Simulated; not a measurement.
# The valence band of Ce as photoemission sees it

What would valence photoemission of Ce look like, and what sets its shape?

Program: an electronic-structure code. Level of theory: DFT, PBE, plane-wave PAW, default files, scalar-relativistic, in the first sound run; inputs show where later runs differ. Results are calculated unless marked as measured.

In doubt: a part-filled 4f shell, where there is one, can sit in one of many states, so energies may not be the lowest and differences between runs may mislead; derivatives with an open 4f shell can jump between states, which bears on forces and vibrations.

**1. Starting point**

It takes space group Fm-3m (No. 225, cubic). Conventional cell: a = 5.161 Å, b = 5.161 Å, c = 5.161 Å, α = 90.00°, β = 90.00°, γ = 90.00°. Nearest to Ce lie 12 Ce at 3.65 Å.

**2. Self-consistent run, DOS and bands**

First the ground state, then the DOS by atom and shell, which the cross sections turn into spectra. The DOS is taken on a denser mesh than the density.

input.yaml reads:

```yaml
crystal:
  lattice:
    - [0.0, 2.5806, 2.5806]
    - [2.5806, 0.0, 2.5806]
    - [2.5806, 2.5806, 0.0]
  atoms:
    - { symbol: Ce, position: [0.0, 0.0, 0.0], spin: 1.0 }
magnetization:
  spin_polarized: true
kpoints:
  mp_grid: { grid: [14, 14, 14] }
  band_path:
    path:
      - [[0.0, 0.0, 0.0], [0.5, 0.0, 0.5], [0.625, 0.25, 0.625]]
      - [[0.375, 0.375, 0.75], [0.0, 0.0, 0.0], [0.5, 0.5, 0.5], [0.5, 0.25, 0.75], [0.5, 0.0, 0.5]]
    npoints: 15
scf:
  occupations: { method: fermi_dirac, width: 0.05 }
  n_extra_bands: 8
hamiltonian:
  xc: pbe
  pseudopotentials: { kind: paw }
output:
  forces: true
  stress: true
  dos:
    projected: true
    de: 0.05
    e_range: [-28, 12]
    nscf_kmesh: { grid: [24, 24, 24] }
  fatbands: true
  write_density: true
  write_potential: true
  elf: true
  volumetric_format: npy
```

Started as:

```
> dft run input.yaml --threads 2 --pin off --max-ram 4096MiB --backend cpu --events-out ev --progress --plain --runs-dir out
```

Numbers of over 12 decimals in the logs are rounded to 6 here.

What it wrote:

```text
Ce: projections on atomic orbitals take those of the free atom [Kr 4d10] 4f1 5s2 5p6 5d1 6s2, of charge +0.00 (hamiltonian.pseudopotentials.projection_atoms); the dataset's partial waves leave at most 1.4e-5 of an orbital's norm unspanned inside its sphere
scf.n_extra_bands = 8 over 6 filled bands (N_el = 12.0): the run solves 14 bands
Engine: dft, aarch64-unknown-linux-gnu
Pseudopotentials: kind: paw
Pseudopotential: Ce, paw, valence charge 12, recommended cutoff 420 eV (normal), Ce.paw
Functional definition: PBE
  parameter kappa = 0.804
  parameter beta = 0.066725
  exchange = pbe_x(kappa = kappa, mu = beta*pi^2/3)
  correlation = pbe_c(beta = beta)
Crystal: 1 atoms, lattice volume = 34.371 Å³
Basis set: ecut = 420 eV, 645 PW (Γ), exchange–correlation on 50×50×50 points (8 copies of the dense FFT grid, shifted against one another)
Bands: 14, of which v1, the nominal top of the filled ones, is band 6 counted from 1 (5 counted from 0)
Symmetry: 48 space group operations
Space group: Fm-3m (ITA 225), of the structure as read, at distance tolerance 3.3e-5 Å
Magnetic group: BNS 225.116 (UNI 1618), of the structure as read, at distance tolerance 3.3e-5 Å
k-points: 104 of 2744
Non-local potential: Ce, projectors of the file, l = 0: 3, l = 1: 2, l = 2: 2, l = 3: 3
PAW form: soft (Blöchl's): semilocal exchange-correlation on the pseudo side does not see the compensation charge
PAW one-centre angular grid: Ce, 590 points (default); XC on 64 Gauss nodes
Initial density: superposition of atomic densities (chi_scale 0.1, normalization cell)
Starting moments: Σ|m| = 1 μB on 1 of 1 site
Initial wavefunctions: pseudopotential atomic-orbital guess
Functional: x = pbe(κ = 0.804, μ = 0.219515), c = pbe(β = 0.066725)
SCF iter   1: F=—  HF=-6576.493652 eV  |F-HF|=—  |Δ(HF+E_count)|=         —  Δρ=9.73e-2 (↑9.73e-2 ↓8.30e-2)  dr2=5.10e0  dr2_m=4.08e-1  M=0.240 μB ∫|m|=0.240 μB  β_m=0.30  ethr=3.10e-3  ⟨swp⟩=5.6  Hψ=14690  notcnv=0
Mixer restart at iter 1: flushing history
preconditioner: auto → none  [metal: Δε(μ)=0.003 eV  Ē_g=11.894 eV  σ=0.050 eV  W_gap=0.02  n_scr=8 (ndim 8)  ℏωp=20.0 eV  f_vac=0.003  D(μ)=2.78/eV (n_scr^D=26)  sad-step TF]
SCF iter   2: F=—  HF=-6575.883214 eV  |F-HF|=—  |Δ(HF+E_count)|=   6.10e-1  Δρ=6.50e-2 (↑6.50e-2 ↓5.83e-2)  dr2=2.14e0  dr2_m=2.01e-1  M=0.216 μB ∫|m|=0.216 μB  β_m=0.58  ethr=3.10e-3  ⟨swp⟩=3.2  Hψ=8995  notcnv=0  defer=20
SCF iter   3: F=—  HF=-6575.256584 eV  |F-HF|=—  |Δ(HF+E_count)|=   6.27e-1  Δρ=7.83e-3 (↑7.10e-3 ↓7.83e-3)  dr2=1.98e-2  dr2_m=2.53e-3  M=0.218 μB ∫|m|=0.218 μB  β_m=0.79  ethr=3.10e-3  ⟨swp⟩=3.8  Hψ=10836  notcnv=0  defer=3
SCF iter   4: F=—  HF=-6575.367591 eV  |F-HF|=—  |Δ(HF+E_count)|=   1.11e-1  Δρ=5.58e-3 (↑5.58e-3 ↓2.49e-3)  dr2=2.31e-2  dr2_m=1.04e-3  M=0.262 μB ∫|m|=0.262 μB  β_m=0.80  ethr=1.65e-4  ⟨swp⟩=3.5  Hψ=7538  notcnv=0  defer=1
SCF iter   5: F=—  HF=-6575.403392 eV  |F-HF|=—  |Δ(HF+E_count)|=   3.58e-2  Δρ=2.92e-3 (↑2.92e-3 ↓6.19e-4)  dr2=1.95e-3  dr2_m=8.83e-4  M=0.295 μB ∫|m|=0.295 μB  β_m=0.90  ethr=1.65e-4  ⟨swp⟩=3.0  Hψ=6608  notcnv=0  defer=1
SCF iter   6: F=—  HF=-6575.416662 eV  |F-HF|=—  |Δ(HF+E_count)|=         —  Δρ=4.77e-3 (↑4.77e-3 ↓2.13e-3)  dr2=2.30e-3  dr2_m=3.70e-3  M=0.362 μB ∫|m|=0.362 μB  β_m=0.90  ethr=1.62e-5  ⟨swp⟩=2.1  Hψ=6556  notcnv=0  defer=1
Mixer restart at iter 6: flushing history
SCF iter   7: F=—  HF=-6575.421625 eV  |F-HF|=—  |Δ(HF+E_count)|=   4.96e-3  Δρ=2.39e-3 (↑1.70e-3 ↓2.39e-3)  dr2=6.05e-4  dr2_m=1.22e-3  M=0.397 μB ∫|m|=0.397 μB  β_m=0.95  ethr=1.62e-5  ⟨swp⟩=2.8  Hψ=6216  notcnv=0  defer=1
SCF iter   8: F=—  HF=-6575.422624 eV  |F-HF|=—  |Δ(HF+E_count)|=         —  Δρ=5.51e-3 (↑5.51e-3 ↓3.01e-3)  dr2=2.79e-3  dr2_m=5.66e-3  M=0.475 μB ∫|m|=0.475 μB  β_m=0.95  ethr=5.04e-6  ⟨swp⟩=2.1  Hψ=5980  notcnv=0
[...]
SCF iter  14: F=—  HF=-6575.425097 eV  |F-HF|=—  |Δ(HF+E_count)|=   3.37e-4  Δρ=1.66e-3 (↑1.44e-3 ↓1.66e-3)  dr2=6.50e-5  dr2_m=7.45e-4  M=0.727 μB ∫|m|=0.727 μB  β_m=0.43  ethr=4.28e-6  ⟨swp⟩=2.4  Hψ=4047  notcnv=0
SCF iter  15: F=—  HF=-6575.425298 eV  |F-HF|=—  |Δ(HF+E_count)|=   2.01e-4  Δρ=1.53e-3 (↑1.48e-3 ↓1.53e-3)  dr2=1.74e-6  dr2_m=7.11e-4  M=0.827 μB ∫|m|=0.827 μB  β_m=0.64  ethr=5.42e-7  ⟨swp⟩=2.4  Hψ=5801  notcnv=0
SCF iter  16: F=—  HF=-6575.425259 eV  |F-HF|=—  |Δ(HF+E_count)|=   3.93e-5  Δρ=3.99e-4 (↑2.62e-4 ↓3.99e-4)  dr2=6.63e-6  dr2_m=3.43e-5  M=0.797 μB ∫|m|=0.797 μB  β_m=0.82  ethr=1.45e-8  ⟨swp⟩=3.4  Hψ=6102  notcnv=0
SCF iter  17: F=—  HF=-6575.427018 eV  |F-HF|=—  |Δ(HF+E_count)|=   1.76e-3  Δρ=2.39e-4 (↑1.38e-4 ↓2.39e-4)  dr2=3.81e-6  dr2_m=1.11e-5  M=0.797 μB ∫|m|=0.797 μB  β_m=0.91  ethr=1.45e-8  ⟨swp⟩=2.0  Hψ=4718  notcnv=0
SCF iter  18: F=—  HF=-6575.427021 eV  |F-HF|=—  |Δ(HF+E_count)|=   2.48e-6  Δρ=1.27e-4 (↑1.27e-4 ↓7.47e-5)  dr2=1.25e-6  dr2_m=3.15e-6  M=0.788 μB ∫|m|=0.788 μB  β_m=0.84  ethr=1.45e-8  ⟨swp⟩=2.0  Hψ=4271  notcnv=0
SCF iter  19: F=—  HF=-6575.427023 eV  |F-HF|=—  |Δ(HF+E_count)|=   2.00e-6  Δρ=5.67e-5 (↑5.67e-5 ↓2.94e-5)  dr2=3.47e-7  dr2_m=5.71e-7  M=0.791 μB ∫|m|=0.791 μB  β_m=0.92  ethr=1.04e-8  ⟨swp⟩=2.0  Hψ=4564  notcnv=0
SCF iter  20: F=—  HF=-6575.427024 eV  |F-HF|=—  |Δ(HF+E_count)|=   7.03e-7  Δρ=1.20e-5 (↑1.20e-5 ↓8.19e-6)  dr2=1.10e-8  dr2_m=3.14e-8  M=0.794 μB ∫|m|=0.794 μB  β_m=0.96  ethr=2.89e-9  ⟨swp⟩=2.0  Hψ=4787  notcnv=0
iter 21 did not close the SCF: its close was put off for a magnetic moment that had not settled (scf_convergence_deferred on its scf_iter line)
SCF iter  21: F=-6575.427024 eV  HF=-6575.427024 eV  |F-HF|=6.43e-9  |Δ(HF+E_count)|=   4.78e-8  Δρ=4.80e-6 (↑4.80e-6 ↓1.45e-6)  dr2=8.51e-9  dr2_m=1.97e-9  M=0.794 μB ∫|m|=0.794 μB  β_m=0.98  ethr=9.13e-11  ⟨swp⟩=6.2  Hψ=16612  notcnv=0
SCF iter  22: F=-6575.427024 eV  HF=-6575.427024 eV  |F-HF|=1.59e-10  |Δ(HF+E_count)|=   1.80e-9  Δρ=5.74e-7 (↑5.74e-7 ↓4.57e-7)  dr2=2.68e-10  dr2_m=1.73e-11  M=0.795 μB ∫|m|=0.795 μB  ethr=7.09e-11  ⟨swp⟩=5.4  Hψ=13098  notcnv=0
SCF 1 converged in 22 iterations: F = -6575.427024 eV  dr2 = 2.68e-10
  greatest PAW one-centre occupation: 0.983 electrons in one spin orbital (limit 2), on the Ce atom at site 0 (counted from 0), in its partial waves of l = 0
NSCF: frozen V_eff on 92 k-points
NSCF: frozen V_eff on 413 k-points
SCF converged after 22 iterations
Magnetization: 0.7946 μB (6.3973 up, 5.6027 down)
Absolute magnetization: 0.7946 μB (∫|ρ↑−ρ↓|, with the PAW one-centre terms)
Spin contamination: 0.0089 ħ² per cell (⟨S²⟩ above its minimum at these occupations)
Per-site moments (μB) at R_I (Å): [(0.704549, 1.505427)]
Free energy (F): -6575.427024 eV
Harris-Foulkes:  -6575.427024 eV  (|F-HF|=1.59e-10)
Internal energy: -6575.386184 eV  (E = F + TS)
E sigma→0 (E₀):  -6575.406604 eV
Entropy (-TS):   -0.040840 eV (-40.840 meV/atom)
Fermi energy:    12.223617 eV
--- Per-component energies (eV) ---
  E_band       = -29.181166
  E_kinetic    = 367.797341
  E_local      = -417.303800  (includes V_loc(G=0)·N_el)
  E_nonlocal   = -39.246834
  E_hartree    = 135.124090
  E_xc         = -221.457167
  E_vxc        = -245.508757  (∫ρ·V_xc dr)
  E_paw        = -5479.299278  (= ΣΔE_a)
  E_vpaw       = 34.832409  (= ΣTr[D̂ρ^β])
  E_aug_tail   = 0.000000  (compensation charges beyond the density's cutoff)
  E_ewald      = -921.000536
  E_smearing   = -0.040840  (= −TS)
  E_closure    = 0.000000  (closes the sum)
  Σ components = -6575.427024   (vs F -6575.427024, Δ=0.00e0)
--- Forces (eV/Å), atoms counted from 1 ---
  atom   1  Ce     0.00000000     0.00000000    -0.00000000
  max |Σ_I F_I| component: 4.11e-33 eV/Å
--- Stress (GPa, compression-positive) ---
       -4.932170       0.000000       0.000000
       -0.000000      -4.932170       0.000000
        0.000000       0.000000      -4.932170
  P = ⅓ Tr σ = -4.9322 GPa (-49.322 kbar)
--- Band table (eV; the first three rows and the last of 208) ---
  k-point 0 ↑: bands = [... 2 lower, -4.5986, -4.5986, 8.8277, 11.9458, 12.3357, 12.3357, 12.3357, 12.9091, ... 4 higher]
  k-point 1 ↑: bands = [... 2 lower, -4.6079, -4.6079, 8.9888, 11.9212, 12.3250, 12.3426, 12.3426, 12.8508, ... 4 higher]
  k-point 2 ↑: bands = [... 2 lower, -4.6337, -4.6337, 9.4232, 11.8682, 12.2940, 12.3634, 12.3634, 12.7449, ... 4 higher]
  k-point 103 ↓: bands = [... 2 lower, -5.1861, -4.8769, 11.3898, 12.2337, 12.6308, 12.6521, 12.9002, 12.9122, ... 4 higher]
```

Run time: 12 s. Hardware: 2 threads of Arm Neoverse V2, shared host; peak memory 0.42 GiB.

Numbers from this step:

| Item | Value |
| --- | --- |
| free energy | -6575.4270 eV |
| energy at zero smearing | -6575.4066 eV |
| smearing term TS | 0.04084 eV |
| Fermi energy | 12.22 eV |
| magnetization | 0.7946 μB |
| absolute magnetization | 0.7946 μB |
| site moments | 0.7045 μB |
| symmetry operations | 48 |
| pressure | -4.932 GPa |
| zero of energy | Fermi level |
| share of occupied states in no projected shell | 0.0013 of the occupied states in the window |
| DOS at the Fermi level | 4.527 states/eV/cell |

Electronic bands along the path, in eV, zero at the Fermi level; # counts the bands kept:

| point | up #2 | up #3 | up #4 | up #5 | down #1 | down #2 | down #3 | down #4 |
| --- | --- | --- | --- | --- | --- | --- | --- | --- |
| Γ | -0.28 | 0.11 | 0.11 | 0.11 | -3.17 | 0.28 | 0.59 | 0.59 |
| 0.47 of the way | -0.73 | -0.05 | 0.23 | 0.23 | -1.49 | -0.39 | 0.38 | 0.67 |
| X | -1.49 | 0.25 | 0.31 | 0.33 | -1.92 | -1.26 | 0.59 | 0.62 |
| 0.53 of the way | -1.18 | 0.23 | 0.30 | 0.31 | -1.67 | -0.95 | 0.59 | 0.60 |
| U | -0.41 | 0.17 | 0.25 | 0.30 | -1.24 | -0.18 | 0.54 | 0.58 |
| jump to K | -0.41 | 0.17 | 0.25 | 0.30 | -1.24 | -0.18 | 0.54 | 0.58 |
| 0.47 of the way | -0.41 | -0.17 | 0.24 | 0.29 | -0.85 | 0.00 | 0.23 | 0.62 |
| Γ | -0.28 | 0.11 | 0.11 | 0.11 | -3.17 | 0.28 | 0.59 | 0.59 |
| 0.47 of the way | -0.32 | 0.01 | 0.19 | 0.19 | -1.91 | 0.15 | 0.47 | 0.64 |
| L | -0.17 | 0.24 | 0.24 | 0.25 | -1.61 | 0.30 | 0.56 | 0.56 |
| 0.53 of the way | -0.59 | 0.19 | 0.20 | 0.28 | -0.49 | -0.32 | 0.49 | 0.54 |
| W | -0.06 | -0.06 | 0.11 | 0.34 | -0.74 | 0.27 | 0.27 | 0.38 |
| 0.47 of the way | -0.94 | 0.20 | 0.25 | 0.31 | -1.38 | -0.70 | 0.54 | 0.56 |
| X | -1.49 | 0.25 | 0.31 | 0.33 | -1.92 | -1.26 | 0.59 | 0.62 |

Of the projections kept (Ce s, Ce d, Ce f, not projected), the largest for each band there; the rest of the weight can lie on other orbitals:

| point | up #2 | up #3 | up #4 | up #5 | down #1 | down #2 | down #3 | down #4 |
| --- | --- | --- | --- | --- | --- | --- | --- | --- |
| Γ | Ce f 0.99 | Ce f 1.00 | Ce f 1.00 | Ce f 1.00 | Ce s 1.00 | Ce f 0.99 | Ce f 1.00 | Ce f 1.00 |
| X | Ce d 1.00 | Ce f 0.99 | Ce f 1.00 | Ce f 1.00 | Ce d 0.94 | Ce d 1.00 | Ce f 1.00 | Ce f 0.99 |
| U | Ce d 0.88 | Ce f 0.93 | Ce f 0.90 | Ce f 0.99 | Ce d 0.90 | Ce d 0.89 | Ce f 0.92 | Ce f 0.99 |
| K | Ce d 0.88 | Ce f 0.93 | Ce f 0.90 | Ce f 0.99 | Ce d 0.90 | Ce d 0.89 | Ce f 0.92 | Ce f 0.99 |
| Γ | Ce f 0.99 | Ce f 1.00 | Ce f 1.00 | Ce f 1.00 | Ce s 1.00 | Ce f 0.99 | Ce f 1.00 | Ce f 1.00 |
| L | Ce f 0.99 | Ce f 1.00 | Ce f 1.00 | Ce f 0.98 | Ce d 0.81 | Ce f 0.98 | Ce f 1.00 | Ce f 1.00 |

The DOS has structure finer than the step of the table below, so its rows give means over 0.5 eV, whole bins alone (the curve runs from -19.7 to 0.575 eV). Peaks (eV: height): total -17.02: 7.23, 0.38: 20.0; Ce 4f 0.38: 18.9; Ce 5d -0.93: 1.69, -0.42: 1.45, -0.03: 1.39; Ce 6s -17.62: 0.0781, -1.32: 0.410, -0.03: 0.161; Ce 6p* -0.03: 0.0734, 0.28: 0.0828.

* holds the states left over by the projection beside any projected weight of its own. Table of DOS by E, zero at the Fermi level; means over each step; values in states/eV/cell:

| E (eV) | total | Ce 4f | Ce 5d | Ce 6s | Ce 6p* | Ce 5p |
| --- | --- | --- | --- | --- | --- | --- |
| -19.0 | 0 | 0 | 0 | 0 | 0 | 0 |
| -18.5 | 0.0162 | 0 | 1.7e-4 | 8.4e-5 | 0 | 0.0159 |
| -18.0 | 2.19 | 0.00116 | 0.0521 | 0.0362 | 0 | 2.10 |
| -17.5 | 3.48 | 0.00179 | 0.0776 | 0.0535 | 0 | 3.35 |
| -17.0 | 5.46 | 0.00285 | 0.0556 | 0.0129 | 0 | 5.39 |
| -16.5 | 0.850 | 2.4e-4 | 0.00313 | 5.4e-4 | 0 | 0.846 |
| -16.0 | 0 | 0 | 0 | 0 | 0 | 0 |
| -15.5 | 0 | 0 | 0 | 0 | 0 | 0 |
| -15.0 | 0 | 0 | 0 | 0 | 0 | 0 |
| -14.5 | 0 | 0 | 0 | 0 | 0 | 0 |
| -14.0 | 0 | 0 | 0 | 0 | 0 | 0 |
| -13.5 | 0 | 0 | 0 | 0 | 0 | 0 |
| -13.0 | 0 | 0 | 0 | 0 | 0 | 0 |
| -12.5 | 0 | 0 | 0 | 0 | 0 | 0 |
| -12.0 | 0 | 0 | 0 | 0 | 0 | 0 |
| -11.5 | 0 | 0 | 0 | 0 | 0 | 0 |
| -11.0 | 0 | 0 | 0 | 0 | 0 | 0 |
| -10.5 | 0 | 0 | 0 | 0 | 0 | 0 |
| -10.0 | 0 | 0 | 0 | 0 | 0 | 0 |
| -9.5 | 0 | 0 | 0 | 0 | 0 | 0 |
| -9.0 | 0 | 0 | 0 | 0 | 0 | 0 |
| -8.5 | 0 | 0 | 0 | 0 | 0 | 0 |
| -8.0 | 0 | 0 | 0 | 0 | 0 | 0 |
| -7.5 | 0 | 0 | 0 | 0 | 0 | 0 |
| -7.0 | 0 | 0 | 0 | 0 | 0 | 0 |
| -6.5 | 0 | 0 | 0 | 0 | 0 | 0 |
| -6.0 | 0 | 0 | 0 | 0 | 0 | 0 |
| -5.5 | 0 | 0 | 0 | 0 | 0 | 0 |
| -5.0 | 0 | 0 | 0 | 0 | 0 | 0 |
| -4.5 | 0 | 0 | 0 | 0 | 0 | 0 |
| -4.0 | 0 | 0 | 0 | 0 | 0 | 0 |
| -3.5 | 0.00305 | 0 | 2.2e-6 | 0.00303 | 2.2e-5 | 0 |
| -3.0 | 0.0479 | 0 | 3.6e-4 | 0.0467 | 8.6e-4 | 0 |
| -2.5 | 0.107 | 8.0e-5 | 0.00412 | 0.0995 | 0.00346 | 0 |
| -2.0 | 0.320 | 0.00262 | 0.132 | 0.177 | 0.00858 | 0 |
| -1.5 | 1.32 | 0.0438 | 0.895 | 0.359 | 0.0248 | 0 |
| -1.0 | 2.10 | 0.197 | 1.58 | 0.277 | 0.0382 | 0 |
| -0.5 | 2.26 | 0.836 | 1.29 | 0.0892 | 0.0414 | 0 |
| 0.0 | 5.68 | 4.37 | 1.13 | 0.125 | 0.0649 | 0 |

Simulated valence spectra by photon energy, shown to 13 eV, since a deeper line would dwarf them at some energies; the 100 % can be that line's tail at the edge; this run's widths, added to any smearing of the DOS itself: Gaussian 0.3 eV, Lorentzian 0.1 eV plus 0.08 an eV of depth. Table of intensity by binding energy, zero at the Fermi level; values in % of the maximum within 13 eV:

| binding energy (eV) | 21.2 eV | 60 eV | 250 eV | 1486.7 eV | 8047.8 eV |
| --- | --- | --- | --- | --- | --- |
| -1.0 | 1.48 | 1.15 | 1.04 | 1.71 | 3.82 |
| -0.5 | 3.77 | 3.67 | 3.52 | 4.31 | 6.07 |
| 0.0 | 53.1 | 73.1 | 74.4 | 70.2 | 51.1 |
| 0.5 | 90.5 | 63.6 | 57.5 | 77.8 | 79.6 |
| 1.0 | 98.8 | 30.4 | 18.5 | 59.8 | 99.0 |
| 1.5 | 56.8 | 14.1 | 6.61 | 33.6 | 74.8 |
| 2.0 | 13.6 | 3.57 | 1.74 | 9.42 | 30.6 |
| 2.5 | 2.99 | 1.11 | 0.695 | 3.23 | 15.8 |
| 3.0 | 1.32 | 0.603 | 0.405 | 1.89 | 9.77 |
| 3.5 | 0.766 | 0.386 | 0.262 | 1.27 | 6.06 |
| 4.0 | 0.511 | 0.294 | 0.199 | 1.09 | 5.34 |
| 4.5 | 0.368 | 0.248 | 0.166 | 1.04 | 5.38 |
| 5.0 | 0.278 | 0.221 | 0.147 | 1.04 | 5.62 |
| 5.5 | 0.218 | 0.207 | 0.135 | 1.07 | 5.97 |
| 6.0 | 0.176 | 0.200 | 0.129 | 1.13 | 6.42 |
| 6.5 | 0.145 | 0.199 | 0.126 | 1.20 | 6.96 |
| 7.0 | 0.121 | 0.203 | 0.127 | 1.29 | 7.60 |
| 7.5 | 0.103 | 0.211 | 0.130 | 1.41 | 8.35 |
| 8.0 | 0.0889 | 0.223 | 0.136 | 1.54 | 9.24 |
| 8.5 | 0.0774 | 0.239 | 0.145 | 1.71 | 10.3 |
| 9.0 | 0.0680 | 0.261 | 0.156 | 1.91 | 11.5 |
| 9.5 | 0.0602 | 0.288 | 0.171 | 2.15 | 13.0 |
| 10.0 | 0.0537 | 0.322 | 0.190 | 2.44 | 14.9 |
| 10.5 | 0.0481 | 0.365 | 0.215 | 2.80 | 17.1 |
| 11.0 | 0.0434 | 0.419 | 0.246 | 3.25 | 19.9 |
| 11.5 | - | 0.489 | 0.286 | 3.83 | 23.5 |
| 12.0 | - | 0.580 | 0.338 | 4.58 | 28.1 |
| 12.5 | - | 0.702 | 0.408 | 5.57 | 34.3 |

Maxima picked by a test of local sharpness, so broad peaks and shoulders can be missing; peaks within 0.45 eV of a curve's cut are left out. Valence peaks, by row:

| photon energy (eV) | binding energy (eV) | height (% of the maximum within 13 eV) | main shell | its share (%) |
| --- | --- | --- | --- | --- |
| 21.2 | 0.95 | 100 | Ce 5d | 98.41 |
| 60 | 17.2 | 23.15 | Ce 5p | 97.94 |
| 60 | 0.2 | 100 | Ce 4f | 86.66 |
| 250 | 17.2 | 13.35 | Ce 5p | 98.65 |
| 250 | 0.15 | 100 | Ce 4f | 97.33 |
| 1487 | 17.2 | 186.9 | Ce 5p | 99.32 |
| 1487 | 0.2 | 100 | Ce 4f | 61.71 |
| 8048 | 17.2 | 1153 | Ce 5p | 99.72 |
| 8048 | 1.05 | 100 | Ce 5d | 65.82 |

Spin density in the ac plane of the conventional cell at fractional y = 0.000, with atoms of Ce within 0.2 Å of it.

Ten even steps from '0' (0.03 × 1e-1 e/Å³) to '9' (8.76 × 1e-1 e/Å³), each cell a mean:
```
72000000000015
10000000000001
00000000000000
00000000000000
00000000000000
00000023100000
00000179300000
00000157200000
00000011000000
00000000000000
00000000000000
00000000000000
31000000000002
93000000000017
```
Columns run along a (5.2 Å), rows up along c (5.2 Å), edges of the conventional cell, whose origin can differ from the input's. Atoms in or near the plane, at fractional coordinates: Ce at (0.00, 0.00), Ce at (0.50, 0.50).

ELF in the ac plane of the conventional cell at fractional y = 0.000, with atoms of Ce within 0.2 Å of it. It is the smooth field of the valence electrons, not physical close to the nuclei.

Ten even steps from '0' (0.12) to '9' (0.83), each cell a mean:
```
39930366411795
99610233310489
75200001000147
11000134200001
11102699840011
54115998982034
75117930894136
64117953993036
33104899961023
10001477520000
42000011100013
98400111110269
89820345411599
08941367511793
```
Columns run along a (5.2 Å), rows up along c (5.2 Å), edges of the conventional cell, whose origin can differ from the input's. Atoms in or near the plane, at fractional coordinates: Ce at (0.00, 0.00), Ce at (0.50, 0.50).

Valence density in the ac plane of the conventional cell at fractional y = 0.000, with atoms of Ce within 0.2 Å of it. It is the smooth field of the valence electrons, not physical close to the nuclei.

Ten even steps from '0' (-2.2 e/Å³) to '9' (2.2 e/Å³), each cell a mean:
```
49855555555696
98655555555679
76555555555566
55555555555555
55555688755555
55556899975555
55557940985555
55556964985555
55556799865555
55555667655555
55555555555555
87555555555568
99755555555689
09855555555794
```
Columns run along a (5.2 Å), rows up along c (5.2 Å), edges of the conventional cell, whose origin can differ from the input's. Atoms in or near the plane, at fractional coordinates: Ce at (0.00, 0.00), Ce at (0.50, 0.50).

Recipe: projected DOS times atomic cross section and asymmetry factor (linear light, 0° from the polarisation), occupied states only, Fermi edge at 300 K, a Lorentzian width of 0.1 eV growing by 0.08 eV per eV of binding energy, and a resolution of 0.3 eV. Curves are cut 10 eV under the photon energy, above any shell that the free atom's threshold puts out of reach, or at the lower edge of the window: 11.2 eV at 21.2 eV, 19.8 eV at 60 eV, 19.8 eV at 250 eV, 19.8 eV at 1486.7 eV and 19.8 eV at 8047.8 eV. A star in tables and legends marks shells that hold the states left over by the projection (0.1 % of the filled ones), a stand-in for orbitals that the files don't project on. Matrix elements of the solid and inelastic losses aren't modelled, nor non-dipole terms, which matter above 3 keV.

How the area divides among the shells (%):

| shell | 21.2 eV | 60 eV | 250 eV | 1486.7 eV | 8047.8 eV |
| --- | --- | --- | --- | --- | --- |
| Ce 6s | 0.2 | 0.6 | 0.7 | 0.9 | 1.8 |
| Ce 5p | 0.0 | 39.6 | 30.9 | 79.6 | 94.6 |
| Ce 5d | 95.8 | 17.6 | 4.8 | 12.1 | 3.3 |
| Ce 4f | 3.9 | 42.2 | 63.6 | 7.4 | 0.3 |

At this lattice the functional leaves a pressure of -4.9 GPa, which narrows the bands against the functional's own equilibrium. At the Fermi level the DOS is 4.53 states/eV a cell, and on the broadened curves Ce 4f holds 66 % of the total there.

(Part 1 of 5 ends here.)

[Logs are printed without paths, hosts, clocks, repeated set-up lines and the standing remarks that a program may print on its own settings, such as how far it seeks lower states.]

[Hosts, paths, dates, database ids (printed as entryN), source tags and the programs' standing remarks are cut or masked in the printed files.]

[Maps of the electrostatic potential energy from the program leave out the sawtooth potential of an applied field or a dipole correction, so their vacuum need not be flat; work functions include it.]

[Peak lists hold at most the 14 tallest peaks of each spectrum; further lines can be left out.]
